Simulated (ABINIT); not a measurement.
# Quasiparticle gap of Ag3SI (R3) in ABINIT, part 3 of 3

Wanted: ground state, empty states, screening and self-energy for Ag3SI (R3).

ABINIT 10.8.3; LDA and many-body steps on it, plane waves. Known limits of the many-body steps: not at the basis limit; mesh may overstate the screening; d shell near the gap, gap tends to lie low; no spin-orbit coupling; coarse k mesh.

So far. Step 4 (Empty states on the mesh, 2×2×2 mesh, 415 bands): On this mesh the gap is 0.520 eV. Step 5 (Screening, 2×2×2 mesh, 379 bands, screening to 217.7 eV): Local fields lower ε∞ by 8 %. On a Γ-centred mesh this coarse the value itself is usually too large, while a short band sum pulls it down.

### 6. Self-energy, 2×2×2 mesh, 379 bands, screening to 217.7 eV

The self-energy is evaluated for the states that the input lists, and the levels follow from it, in one-shot runs by the linearised quasiparticle equation.

This step: G0W0 on LDA, plane waves, norm-conserving pseudopotentials.

The input, run.abi:

```
acell 3*1.0 Angstrom
rprim 
  3.441686693909 1.987058739195 2.810125418200
  -3.441686693909 1.987058739195 2.810125418200
  0.000000000000 -3.974117478390 2.810125418200
ntypat 3
znucl 47 16 53
natom 5
typat 1 1 1 2 3
xred 
  0.530000000000 0.889500000000 0.017500000000
  0.017500000000 0.530000000000 0.889500000000
  0.889500000000 0.017500000000 0.530000000000
  0.031900000000 0.031900000000 0.031900000000
  0.500000000000 0.500000000000 0.500000000000
pp_dirpath "pseudos"
pseudos "Ag.upf, S.upf, I.upf"
ecut 39
ngkpt 2 2 2
nshiftk 1
shiftk 0 0 0
kptopt 1
chksymbreak 0
istwfk *1
occopt 1
irdwfk 1
optdriver 4
nband 379
gwcalctyp 0
ecutsigx 39
symsigma 1
nkptgw 2
kptgw 
  0.5000000000 0.5000000000 0.0000000000
  0.0000000000 0.0000000000 0.0000000000
bdgw 
  34 37
  34 38
ecuteps 8
irdscr 1
ppmodel 1
indata_prefix "in"
outdata_prefix "out"
tmpdata_prefix "tmp"
```

On the command line:

```sh
OMP_NUM_THREADS=1 mpirun -n 4 abinit run.abi > log
```

Numbers of over 12 decimals in the logs are rounded to 6 here.

What it wrote:

```text
.Version 10.8.3 of ABINIT. v10.8.2 released Aug 2026.

 Symmetries : space group R3 (#146); Bravais hR (rhombohedral)
[... echo of the input left out ...]
== DATASET  1 ==================================================================
-   mpi_nproc: 4, omp_nthreads: 1 (-1 if OMP is not activated)

--- !DatasetInfo
iteration_state: {dtset: 1, }
dimensions: {natom: 5, nkpt: 4, mband: 379, nsppol: 1, nspinor: 1, nspden: 1, mpw: 9104, }
cutoff_energies: {ecut:  39.0, pawecutdg:  -1.0, }
electrons: {nelect:   7.00000000E+01, charge:   0.00000000E+00, occopt:   1.00000000E+00, tsmear:   1.00000000E-02, }

 SIGMA: Calculation of the GW corrections

 Based on a program developped by R.W. Godby, V. Olevano, G. Onida, and L. Reining.
 Incorporated in ABINIT by V. Olevano, G.-M. Rignanese, and M. Torrent.
.Using double precision arithmetic ; gwpc =  8

[... cell and pseudopotentials left out ...]
--------------------------------------------------------------------------------

 ==== K-mesh for the wavefunctions ====
 Number of points in the irreducible wedge :     4
[... list of points left out ...]
 Together with  3 symmetry operations and time-reversal symmetry
 yields     8 points in the full Brillouin Zone.

 ==== Q-mesh for screening function ====
 Number of points in the irreducible wedge :     4
[... list of points left out ...]
 Together with  3 symmetry operations and time-reversal symmetry
 yields     8 points in the full Brillouin Zone.

 vcoul_init : cutoff-mode = AUXILIARY_FUNCTION
 q-points for optical limit:   1
     1)      0.000010    0.000020    0.000030
 setmesh: FFT mesh size selected  =    54x   54x   54
          total number of points  =       157464

 Number of electrons calculated from density =   70.0000; Expected =   70.0000
 average of density, n =  0.089959
 r_s =    1.3845
 omega_plasma =   28.9319 [eV]

 === KS Band Gaps ===
  >>>> For spin  1
   Minimum direct gap =   0.9086 [eV], located at k-point      :   0.0000  0.0000  0.0000
   Fundamental gap    =   0.5201 [eV], Top of valence bands at :   0.5000  0.5000  0.0000
                                       Bottom of conduction at :   0.0000  0.0000  0.0000
 SIGMA fundamental parameters:
 PLASMON POLE MODEL  1
 number of plane-waves for SigmaX                 9045
 number of plane-waves for SigmaC and W            847
 number of plane-waves for wavefunctions          9045
 number of bands                                   379
 number of independent spin polarizations            1
 number of spinorial components                      1
 number of k-points in IBZ                           4
 number of q-points in IBZ                           4
 number of symmetry operations                       3
 number of k-points in BZ                            8
 number of q-points in BZ                            8
 number of frequencies for dSigma/dE                 9
 frequency step for dSigma/dE [eV]                0.25
 number of omega for Sigma on real axis              0
 max omega for Sigma on real axis  [eV]           0.00
 zcut for avoiding poles [eV]                     0.10

 EPSILON^-1 parameters (SCR file):
 dimension of the eps^-1 matrix on file            847
 dimension of the eps^-1 matrix used               847
 number of plane-waves for wavefunctions          9045
 number of bands                                   379
 number of q-points in IBZ                           4
 number of frequencies                               2
 number of real frequencies                          1
 number of imag frequencies                          1

 matrix elements of self-energy operator (all in [eV])

 Perturbative Calculation

--- !SelfEnergy_ee
iteration_state: {dtset: 1, }
kpoint     : [   0.500,    0.500,    0.000, ]
spin       : 1
KS_gap     :    1.735
QP_gap     :    2.485
Delta_QP_KS:    0.750
data: !SigmaeeData |
     Band     E0 <VxcDFT>   SigX SigC(E0)      Z dSigC/dE  Sig(E)    E-E0       E
       34   5.124 -17.014 -20.202   2.741   0.786  -0.273 -17.366  -0.351   4.773
       35   5.429 -16.609 -19.545   2.506   0.788  -0.270 -16.947  -0.338   5.092
       36   7.164 -13.054  -8.591  -3.951   0.805  -0.242 -12.642   0.413   7.577
       37   7.589 -10.989  -6.745  -3.870   0.814  -0.228 -10.684   0.305   7.893

--- !SelfEnergy_ee
iteration_state: {dtset: 1, }
kpoint     : [   0.000,    0.000,    0.000, ]
spin       : 1
KS_gap     :    0.909
QP_gap     :    1.622
Delta_QP_KS:    0.714
data: !SigmaeeData |
     Band     E0 <VxcDFT>   SigX SigC(E0)      Z dSigC/dE  Sig(E)    E-E0       E
       34   5.041 -17.073 -20.501   2.925   0.783  -0.277 -17.467  -0.394   4.647
       35   5.041 -17.073 -20.501   2.925   0.783  -0.277 -17.467  -0.394   4.647
       36   5.950 -14.812 -11.280  -3.130   0.794  -0.259 -14.492   0.320   6.269
       37   7.617 -12.824  -8.326  -3.949   0.810  -0.235 -12.379   0.445   8.061
       38   7.617 -12.824  -8.326  -3.949   0.810  -0.235 -12.379   0.445   8.061

== END DATASET(S) ==============================================================
================================================================================

 -outvars: echo values of variables after computation  --------
           etotal      0.0000000000E+00
            nband         379
             nkpt           4
          spgroup         146
 [... the other variables as echoed above ...]

 Calculation completed.
```

It took 2.5 min on 4 MPI ranks of Arm Neoverse V2, shared host; peak memory 2.8 GiB; 10 min of CPU time.

Numbers from this step:

| Quantity | Value |
| --- | --- |
| G0W0 gap on the points computed | 1.177 eV |
| starting gap on the mesh | 0.5200 eV |
| k of the valence top | 0.5, 0.5, 0 |
| k of the conduction bottom | 0, 0, 0 |
| Z at the valence top | 0.788 |
| Z at the conduction bottom | 0.794 |
| least direct G0W0 gap on the computed points | 1.622 eV |

The gap on the mesh goes from 0.52 eV to 1.18 eV, a correction of +0.66 eV.

Limits: finite bands, cutoff and mesh; d shell near the gap, gap tends to lie low; no spin-orbit coupling; coarse k mesh. v1 is the top filled band, c1 the lowest empty one. The levels before and after the correction (eV, zero at the valence-band top of each column):

```csv
,conduction bottom,valence top
Kohn-Sham,0.52,0.00
G0W0,1.18,0.00
```

```csv
,level,energy (eV)
Kohn-Sham,(0.5 0.5 0) v2,-0.306
Kohn-Sham,(0.5 0.5 0) v1,0.000
Kohn-Sham,(0.5 0.5 0) c1,1.735
Kohn-Sham,(0.5 0.5 0) c2,2.159
Kohn-Sham,Γ v2-v1,-0.389
Kohn-Sham,Γ c1,0.520
Kohn-Sham,Γ c2-c3,2.187
G0W0,(0.5 0.5 0) v2,-0.319
G0W0,(0.5 0.5 0) v1,0.000
G0W0,(0.5 0.5 0) c1,2.485
G0W0,(0.5 0.5 0) c2,2.801
G0W0,Γ v2-v1,-0.445
G0W0,Γ c1,1.177
G0W0,Γ c2-c3,2.969
```

### 7. Where the time went

Times are wall times on 4 MPI ranks of Arm Neoverse V2, shared host, good to a factor of about two.

| step | time | share | memory (GiB) |
| --- | --- | --- | --- |
| ground state | 70 s | 9 % | 0.46 |
| bands along the symmetry lines | 72 s | 10 % | 0.49 |
| empty states on the mesh | 4 min | 32 % | 0.66 |
| screening | 3.5 min | 28 % | 2.7 |
| self-energy | 2.5 min | 20 % | 2.8 |

### 8. Results

```
LDA gap                              : 0.48 eV, indirect
G0W0 gap on the mesh                 : 1.18 eV
G0W0 gap over the zone (rigid shift) : 1.14 eV
GW settings                          : 2×2×2 mesh, 379 bands, screening to 217.7 eV, Godby-Needs plasmon pole
known limits                         : not at the basis limit; mesh may overstate the screening; d shell near the gap, gap tends to lie low; no spin-orbit coupling; coarse k mesh
```

What this shows: G0W0 moves the gap on the mesh from 0.52 eV to 1.18 eV (+0.66 eV), with Z of 0.79 and 0.79 at the edges. The mesh misses the band edges by 0.04 eV in all; a rigid shift gives 1.14 eV for the zone. Local fields lower the RPA ε∞ on this mesh from 29.60 to 27.30; a Γ-centred mesh this coarse tends to raise both, most where the direct gap is narrow, while a short band sum lowers them. Only 2 of the mesh's irreducible points were corrected, so a valley elsewhere could overtake. Bands and cutoff are finite, so the gap is not at the basis limit. The miss can reach some tenths of an eV and take either sign; the mesh is an error of its own. In the G0W0 run levels were corrected at 2 k points alone, so a gap called «on the mesh» is the least over those, and an edge elsewhere would be missed. The 2×2×2 mesh is coarse for this cell, which bears on the long-range parts of exchange and screening. The RPA ε∞ on this mesh reaches over 25; with a narrow direct gap a coarse mesh can overstate it, and the correction is then too small. A d shell, filled or nearly so, lies near the gap. One-shot GW converges very slowly in bands there, not always from below, and on a semilocal start the gap tends to come out low; starts rich in exact exchange can overshoot instead. The many-body steps are scalar-relativistic: spin-orbit coupling is not in them.

[Paths, hosts, dates, memory and timing lines, banners, echoed tables and standing remarks are left out of the program output.]

[Logs are printed without paths, hosts, clocks, repeated set-up lines and the standing remarks that a program may print on its own settings, such as how far it seeks lower states.]

[Runs of the session that timed out or met a known fault of the program may be left out.]

[Hosts, paths, dates, database ids (printed as entryN), source tags and the programs' standing remarks are cut or masked in the printed files.]

[G0W0 gaps are taken among the corrected bands and points alone; a level outside them can change the order at an edge.]

[Where the unnamed code stands beside ABINIT at settings called matched, ABINIT's density can come from a denser mesh and the files from another edition; pairs whose starting gaps differed by over 0.03 eV were left out, so agreement reads better than it is.]
